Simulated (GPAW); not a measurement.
**AlN: what the settings do to the optical spectrum**

Settings are changed, step by step, from a base run on AlN. The cell comes from an older database entry, whose edges can differ from later determinations, mostly by under a per cent.

Method: DFT, PBE, plane-wave PAW (GPAW data sets), scalar-relativistic, RPA, optical limit, in GPAW 26.7.0.

The database entry behind the starting cell differs from later determinations by our own check (inner coordinate u about 0.002 short), so it need not match the best structure at ambient conditions.

## Step 1: Starting point

It takes space group P6_3mc (No. 186, hexagonal). Conventional cell: a = 3.113 Å, b = 3.113 Å, c = 4.981 Å, α = 90.00°, β = 90.00°, γ = 120.00°. Al has 4 N at 1.89 Å nearest. N has 4 Al at 1.89 Å nearest. Farther neighbours and most contacts between anions are not listed.

As a file:

```cif
data_structure
_symmetry_space_group_name_H-M 'P 1'
_symmetry_Int_Tables_number 1
_cell_length_a 3.1130
_cell_length_b 3.1130
_cell_length_c 4.9810
_cell_angle_alpha 90.000
_cell_angle_beta 90.000
_cell_angle_gamma 120.000
_cell_volume 41.80
loop_
_atom_site_label
_atom_site_type_symbol
_atom_site_fract_x
_atom_site_fract_y
_atom_site_fract_z
_atom_site_occupancy
Al1 Al 0.66667 0.33333 0.50000 1
Al2 Al 0.33333 0.66667 0.00000 1
N3 N 0.66667 0.33333 0.88000 1
N4 N 0.33333 0.66667 0.38000 1
```

## Step 2: Bands for the response

The response needs many more empty bands than the density does.

This step: DFT, PBE, plane-wave PAW (GPAW data sets), scalar-relativistic, bands at fixed density (GPAW 26.7.0).

nscf.py reads:

```python
from ase.dft.bandgap import bandgap
from gpaw import GPAW, FermiDirac

calc = GPAW('gs.gpw').fixed_density(kpts={'size': (12, 12, 7), 'gamma': True}, nbands=39, convergence={'bands': 33},
                                    occupations=FermiDirac(0.001), txt='nscf.txt')
print('gap (eV)', bandgap(calc, output=None)[0])
print('direct gap (eV)', bandgap(calc, direct=True, output=None)[0])
print('top band over the Fermi level (eV)', min(calc.get_eigenvalues(kpt=k)[32] for k in range(len(calc.get_ibz_k_points()))) - calc.get_fermi_level())
calc.write('full.gpw', mode='all')
```

The run is started by

```bash
> OMP_NUM_THREADS=1 python nscf.py
```

Numbers of over 12 decimals in the logs are rounded to 6 here.

Output:

```text
Diagonalizing LCAO Hamiltonian
Converting LCAO to pw mode
convergence criteria:
- Maximum integral of absolute [eigenst]ate change: 4e-08 eV^2 / valence electron
maximum number of iterations: 150

SCF iterations
|iter     |      energy | eigst |  dens |
|iter:   1||             | +3.36 |       |
|iter:   2||             | +1.85 |       |
|iter:   3||             | +0.75 |       |
[...]
|iter:  11||             | -6.22 |       |
|iter:  12||             | -6.92 |       |
|iter:  13||             | -7.49c|       |
SCF steps: 13
  __  _  _
 | _ |_)|_||  |
 |__||  | ||/\| - 26.7.0

Versions:
  Python: 3.12.14
  ASE:    3.29.0
  Numpy:  2.5.5
  Scipy:  1.18.1
  Libxc:  7.0.0

Input parameters:
  mode=PW(ecut=550.0),
  convergence={'bands': 33},
  gpts=array([18, 18, 27]),
  kpts=MonkhorstPack(size=(12, 12, 7), gamma=True),
  maxiter=150,
  nbands=39,
  occupations=Occupations(name='fermi-dirac', width=0.001, fixmagmom=False),
  parallel={},
  xc=XC(name='PBE')

--- standard output ---
gap (eV) 4.172592
direct gap (eV) 4.172592
top band over the Fermi level (eV) 30.620178
```

It took 2.2 min on 1 thread of Arm Neoverse V1, shared host; peak memory 0.26 GiB.

Numbers from this step:

- gap on the k-mesh: 4.173 eV
- direct gap on the mesh: 4.173 eV

## Step 3: Dielectric function, RPA

Local fields let the induced charge screen the field inside the cell, which as a rule lowers ε, most along directions where the density is uneven.

This step: DFT, PBE, plane-wave PAW (GPAW data sets), scalar-relativistic, RPA, optical limit (GPAW 26.7.0).

df.py reads:

```python
from gpaw.response.df import DielectricFunction

df = DielectricFunction('full.gpw', frequencies={'type': 'nonlinear', 'domega0': 0.03, 'omega2': 8},
                        ecut=70,
                        eta=0.12,
                        nbands=33,
                        txt='df.txt')
for direction in ['x', 'z']:
    df.get_dielectric_function(xc='RPA', direction=direction, filename=f'df_{direction}.csv')
```

The run is started by

```bash
> OMP_NUM_THREADS=1 python df.py
```

Output:

```text
Using integrator: PointIntegrator
NonLinearFrequencyDescriptor(from 0.000 to 50.231 eV, 466 points)
Nonperiodic BCs:  [False False False]
Using integrator: PointIntegrator
NonLinearFrequencyDescriptor(from 0.000 to 50.231 eV, 466 points)
Nonperiodic BCs:  [False False False]

Calculating chi0 body with:
    Ground state adapter containing:
    Number of spins: 1
    Number of kpoints: 1008
    Number of irreducible kpoints: 112
    Number of completely occupied states: 8
    Number of partially occupied states: 8

    Linear response parametrization:
    q_c: [0.0, 0.0, 0.0]
[...]
Calculating chi0 optical extensions with:
    Ground state adapter containing:
    Number of spins: 1
    Number of kpoints: 1008
    Number of irreducible kpoints: 112
    Number of completely occupied states: 8
    Number of partially occupied states: 8

    Linear response parametrization:
    Number of frequency points: 466
    Planewave cutoff: 70.0
    Number of bands: 33
    Number of planewaves: 55
    Broadening (eta): 0.12
Integrating chi0 head and wings.

Symmetries of q_c:
    Direct symmetries (Uq -> q): 6
    Indirect symmetries (TUq -> q): 6
In total 12 allowed symmetries.

112 groups of equivalent kpoints. 88.888889% reduction.

Integral kind: spectral function wings
```

The job ended after 14 s (1 thread; peak memory 0.27 GiB).

Numbers from this step:

| Item | Value |
| --- | --- |
| electronic dielectric constant ε∞, mean over x, y and z (by symmetry where fewer were run) | 4.315 |
| main peak of Im epsilon, first axis | 7.969 eV |

The Im ε has structure finer than the step of the table below, so its rows give means over 0.5 eV, whole bins alone (the curve runs from 0 to 14.0 eV). Peaks (eV: height): E ∥ x 7.97: 8.45, 8.58: 6.49; E ∥ z 6.71: 8.88, 8.77: 4.65, 9.68: 5.68, 11.87: 5.23.

Values under the direct gap are tails of Lorentzian lines. Table of Im ε by photon energy; means over each step:

```
photon energy (eV)    E ∥ x    E ∥ z
               0.5  0.00539  0.00639
               1.0   0.0111   0.0132
               1.5   0.0175   0.0210
               2.0   0.0252   0.0304
               2.5   0.0351   0.0428
               3.0   0.0489   0.0610
               3.5   0.0718   0.0942
               4.0    0.139    0.244
               4.5    0.433    0.701
               5.0     1.00     1.03
               5.5     1.12     1.66
               6.0     2.31     3.55
               6.5     4.09     7.56
               7.0     5.77     8.02
               7.5     6.67     7.26
               8.0     7.61     5.19
               8.5     6.07     3.46
               9.0     4.95     3.71
               9.5     4.01     5.12
              10.0     3.72     4.81
              10.5     3.85     3.94
              11.0     3.94     3.26
              11.5     3.56     3.45
              12.0     4.06     4.83
              12.5     4.24     4.25
              13.0     4.16     4.17
              13.5     3.59     3.09
```

## Step 4: Scissors of 0.25 eV

The gap is opened by hand; the transitions move up and the static response falls.

Changes to df.py since step 3:

```diff
@@ -6,2 +6,3 @@
                         nbands=33,
+                        eshift=0.25,
                         txt='df.txt')
```

The run is started by

```bash
> OMP_NUM_THREADS=1 python df.py
```

Output:

```text
Using integrator: PointIntegrator
NonLinearFrequencyDescriptor(from 0.000 to 50.231 eV, 466 points)
Nonperiodic BCs:  [False False False]
Using integrator: PointIntegrator
NonLinearFrequencyDescriptor(from 0.000 to 50.231 eV, 466 points)
Nonperiodic BCs:  [False False False]

Calculating chi0 body with:
    Ground state adapter containing:
    Number of spins: 1
    Number of kpoints: 1008
    Number of irreducible kpoints: 112
    Number of completely occupied states: 8
    Number of partially occupied states: 8

    Linear response parametrization:
    q_c: [0.0, 0.0, 0.0]
[...]
Calculating chi0 optical extensions with:
    Ground state adapter containing:
    Number of spins: 1
    Number of kpoints: 1008
    Number of irreducible kpoints: 112
    Number of completely occupied states: 8
    Number of partially occupied states: 8

    Linear response parametrization:
    Number of frequency points: 466
    Planewave cutoff: 70.0
    Number of bands: 33
    Number of planewaves: 55
    Broadening (eta): 0.12
Integrating chi0 head and wings.

Symmetries of q_c:
    Direct symmetries (Uq -> q): 6
    Indirect symmetries (TUq -> q): 6
In total 12 allowed symmetries.

112 groups of equivalent kpoints. 88.888889% reduction.

Integral kind: spectral function wings
```

It took 14 s on 1 thread; peak memory 0.27 GiB.

Numbers from this step:

| Property | Result |
| --- | --- |
| electronic dielectric constant ε∞, mean over x, y and z (by symmetry where fewer were run) | 4.226 |
| main peak of Im epsilon, first axis | 8.218 eV |

The runs together, line E ∥ x. Table of Im ε, E ∥ x by photon energy; read off at these points:

```
photon energy (eV)  base run  scissors of 0.25 eV
             0.000         0                    0
             0.250   0.00267              0.00242
             0.500   0.00538              0.00488
             0.750   0.00817              0.00740
             1.000    0.0111               0.0100
             1.250    0.0142               0.0128
             1.500    0.0175               0.0157
             1.750    0.0211               0.0189
             2.000    0.0251               0.0225
             2.250    0.0297               0.0264
             2.500    0.0349               0.0308
             2.750    0.0411               0.0360
             3.000    0.0486               0.0421
             3.250    0.0581               0.0495
             3.500    0.0707               0.0589
             3.750    0.0896               0.0716
             4.000     0.125               0.0904
             4.250     0.256                0.126
             4.500     0.343                0.257
             4.750     0.874                0.342
             5.000     0.855                0.861
             5.250      1.05                0.859
             5.500     0.966                 1.05
             5.750      1.83                0.966
             6.000      2.46                 1.83
             6.250      2.54                 2.46
             6.500      4.36                 2.52
             6.750      4.96                 4.36
             7.000      5.70                 4.96
             7.250      6.64                 5.73
             7.500      6.58                 6.63
             7.750      7.32                 6.60
             7.966      8.45                 7.19
             8.000      8.34                 7.31
             8.208      6.44                 8.44
             8.250      5.96                 8.34
             8.500      6.34                 5.96
             8.578      6.49                 5.37
             8.750      6.16                 6.34
             9.000      4.88                 6.15
             9.250      4.35                 4.88
             9.500      3.99                 4.36
             9.750      3.60                 3.99
            10.000      3.73                 3.58
            10.250      3.79                 3.72
            10.500      3.73                 3.81
            10.750      4.20                 3.74
            10.881      4.33                 3.99
            11.000      3.99                 4.19
            11.250      3.50                 3.99
            11.500      3.43                 3.49
            11.750      4.01                 3.45
            12.000      4.02                 4.02
            12.250      4.02                 4.02
            12.500      4.35                 4.02
            12.750      4.16                 4.36
            13.000      4.36                 4.17
            13.250      3.79                 4.36
            13.500      3.53                 3.80
            13.750      3.58                 3.53
```

ε∞ goes from 4.31 to 4.23 and the main peak goes from 7.97 to 8.22 eV, at about the same cost with the bands' step included (this step alone took 14 s, against 14 s).

## Step 5: Scissors of 0.5 eV

Changes to df.py since step 4:

```diff
@@ -6,3 +6,3 @@
                         nbands=33,
-                        eshift=0.25,
+                        eshift=0.5,
                         txt='df.txt')
```

The run is started by

```bash
> OMP_NUM_THREADS=1 python df.py
```

Output:

```text
Using integrator: PointIntegrator
NonLinearFrequencyDescriptor(from 0.000 to 50.231 eV, 466 points)
Nonperiodic BCs:  [False False False]
Using integrator: PointIntegrator
NonLinearFrequencyDescriptor(from 0.000 to 50.231 eV, 466 points)
Nonperiodic BCs:  [False False False]

Calculating chi0 body with:
    Ground state adapter containing:
    Number of spins: 1
    Number of kpoints: 1008
    Number of irreducible kpoints: 112
    Number of completely occupied states: 8
    Number of partially occupied states: 8

    Linear response parametrization:
    q_c: [0.0, 0.0, 0.0]
[...]
Calculating chi0 optical extensions with:
    Ground state adapter containing:
    Number of spins: 1
    Number of kpoints: 1008
    Number of irreducible kpoints: 112
    Number of completely occupied states: 8
    Number of partially occupied states: 8

    Linear response parametrization:
    Number of frequency points: 466
    Planewave cutoff: 70.0
    Number of bands: 33
    Number of planewaves: 55
    Broadening (eta): 0.12
Integrating chi0 head and wings.

Symmetries of q_c:
    Direct symmetries (Uq -> q): 6
    Indirect symmetries (TUq -> q): 6
In total 12 allowed symmetries.

112 groups of equivalent kpoints. 88.888889% reduction.

Integral kind: spectral function wings
```

Elapsed: 14 s, on 1 thread; peak memory 0.27 GiB.

Numbers from this step:

| Quantity | Value |
| --- | --- |
| electronic dielectric constant ε∞, mean over x, y and z (by symmetry where fewer were run) | 4.142 |
| main peak of Im epsilon, first axis | 8.468 eV |

The runs together, line E ∥ x. Im ε, E ∥ x against photon energy; read off at these points:

```
photon energy (eV)  base run  scissors of 0.5 eV
             0.000         0                   0
             0.250   0.00267             0.00221
             0.500   0.00538             0.00444
             0.750   0.00817             0.00673
             1.000    0.0111             0.00910
             1.250    0.0142              0.0116
             1.500    0.0175              0.0142
             1.750    0.0211              0.0171
             2.000    0.0251              0.0202
             2.250    0.0297              0.0236
             2.500    0.0349              0.0275
             2.750    0.0411              0.0319
             3.000    0.0486              0.0370
             3.250    0.0581              0.0430
             3.500    0.0707              0.0504
             3.750    0.0896              0.0598
             4.000     0.125              0.0723
             4.250     0.256              0.0911
             4.500     0.343               0.127
             4.750     0.874               0.258
             5.000     0.855               0.345
             5.250      1.05               0.863
             5.500     0.966               0.860
             5.750      1.83                1.05
             6.000      2.46               0.967
             6.250      2.54                1.84
             6.500      4.36                2.47
             6.750      4.96                2.54
             7.000      5.70                4.36
             7.250      6.64                4.96
             7.500      6.58                5.72
             7.750      7.32                6.63
             7.966      8.45                6.50
             8.000      8.34                6.60
             8.250      5.96                7.31
             8.454      6.06                8.43
             8.500      6.34                8.35
             8.578      6.49                7.78
             8.750      6.16                5.97
             9.000      4.88                6.32
             9.250      4.35                6.13
             9.500      3.99                4.90
             9.750      3.60                4.39
            10.000      3.73                4.00
            10.250      3.79                3.62
            10.500      3.73                3.73
            10.750      4.20                3.80
            10.881      4.33                3.74
            11.000      3.99                3.74
            11.250      3.50                4.19
            11.500      3.43                4.00
            11.750      4.01                3.50
            12.000      4.02                3.45
            12.250      4.02                4.02
            12.500      4.35                4.03
            12.750      4.16                4.02
            13.000      4.36                4.36
            13.250      3.79                4.17
            13.500      3.53                4.35
            13.750      3.58                3.81
```

ε∞ goes from 4.31 to 4.14 and the main peak goes from 7.97 to 8.47 eV, at about the same cost with the bands' step included (this step alone took 14 s, against 14 s).

The most distinct maxima of the Im ε, E ∥ x (base run) lie at 7.97 and 8.58 eV, the highest at 7.97 eV. 

## Step 6: Scissors of 0.75 eV

A scissors shift moves all empty bands up rigidly, as a cheap stand-in for the quasiparticle correction.

Changes to df.py since step 5:

```diff
@@ -6,3 +6,3 @@
                         nbands=33,
-                        eshift=0.5,
+                        eshift=0.75,
                         txt='df.txt')
```

The run is started by

```bash
> OMP_NUM_THREADS=1 python df.py
```

Output:

```text
Using integrator: PointIntegrator
NonLinearFrequencyDescriptor(from 0.000 to 50.231 eV, 466 points)
Nonperiodic BCs:  [False False False]
Using integrator: PointIntegrator
NonLinearFrequencyDescriptor(from 0.000 to 50.231 eV, 466 points)
Nonperiodic BCs:  [False False False]

Calculating chi0 body with:
    Ground state adapter containing:
    Number of spins: 1
    Number of kpoints: 1008
    Number of irreducible kpoints: 112
    Number of completely occupied states: 8
    Number of partially occupied states: 8

    Linear response parametrization:
    q_c: [0.0, 0.0, 0.0]
[...]
Calculating chi0 optical extensions with:
    Ground state adapter containing:
    Number of spins: 1
    Number of kpoints: 1008
    Number of irreducible kpoints: 112
    Number of completely occupied states: 8
    Number of partially occupied states: 8

    Linear response parametrization:
    Number of frequency points: 466
    Planewave cutoff: 70.0
    Number of bands: 33
    Number of planewaves: 55
    Broadening (eta): 0.12
Integrating chi0 head and wings.

Symmetries of q_c:
    Direct symmetries (Uq -> q): 6
    Indirect symmetries (TUq -> q): 6
In total 12 allowed symmetries.

112 groups of equivalent kpoints. 88.888889% reduction.

Integral kind: spectral function wings
```

Run time: 14 s. Hardware: 1 thread; peak memory 0.27 GiB.

Read-outs, printed or worked out from the files:

- electronic dielectric constant ε∞, mean over x, y and z (by symmetry where fewer were run): 4.064
- main peak of Im epsilon, first axis: 8.718 eV

The runs together, line E ∥ x. The Im ε, E ∥ x by photon energy; read off at these points:

```
photon energy (eV)  base run  scissors of 0.75 eV
              0.00         0                    0
              0.50   0.00538              0.00405
              1.00    0.0111              0.00830
              1.50    0.0175               0.0129
              2.00    0.0251               0.0182
              2.50    0.0349               0.0246
              3.00    0.0486               0.0328
              3.50    0.0707               0.0438
              4.00     0.125               0.0605
              4.50     0.343               0.0918
              5.00     0.855                0.259
              5.50     0.966                0.867
              6.00      2.46                 1.05
              6.50      4.36                 1.84
              7.00      5.70                 2.54
              7.50      6.58                 4.97
              8.00      8.34                 6.63
              8.50      6.34                 7.31
              8.58      6.49                 7.70
              8.70      6.36                 8.42
              9.00      4.88                 5.99
              9.50      3.99                 6.16
             10.00      3.73                 4.37
             10.50      3.73                 3.59
             10.88      4.33                 3.92
             11.00      3.99                 3.82
             11.50      3.43                 4.20
             12.00      4.02                 3.50
             12.50      4.35                 4.02
             13.00      4.36                 4.03
             13.50      3.53                 4.18
```

ε∞ goes from 4.31 to 4.06 and the main peak goes from 7.97 to 8.72 eV, at about the same cost with the bands' step included (this step alone took 14 s, against 14 s).

(Part 1 of 2 ends here.)

[Machine, clock and banner lines and Python warnings are left out of the logs.]

[Logs are printed without paths, hosts, clocks, repeated set-up lines and the standing remarks that a program may print on its own settings, such as how far it seeks lower states.]

[Hosts, paths, dates, database ids (printed as entryN), source tags and the programs' standing remarks are cut or masked in the printed files.]
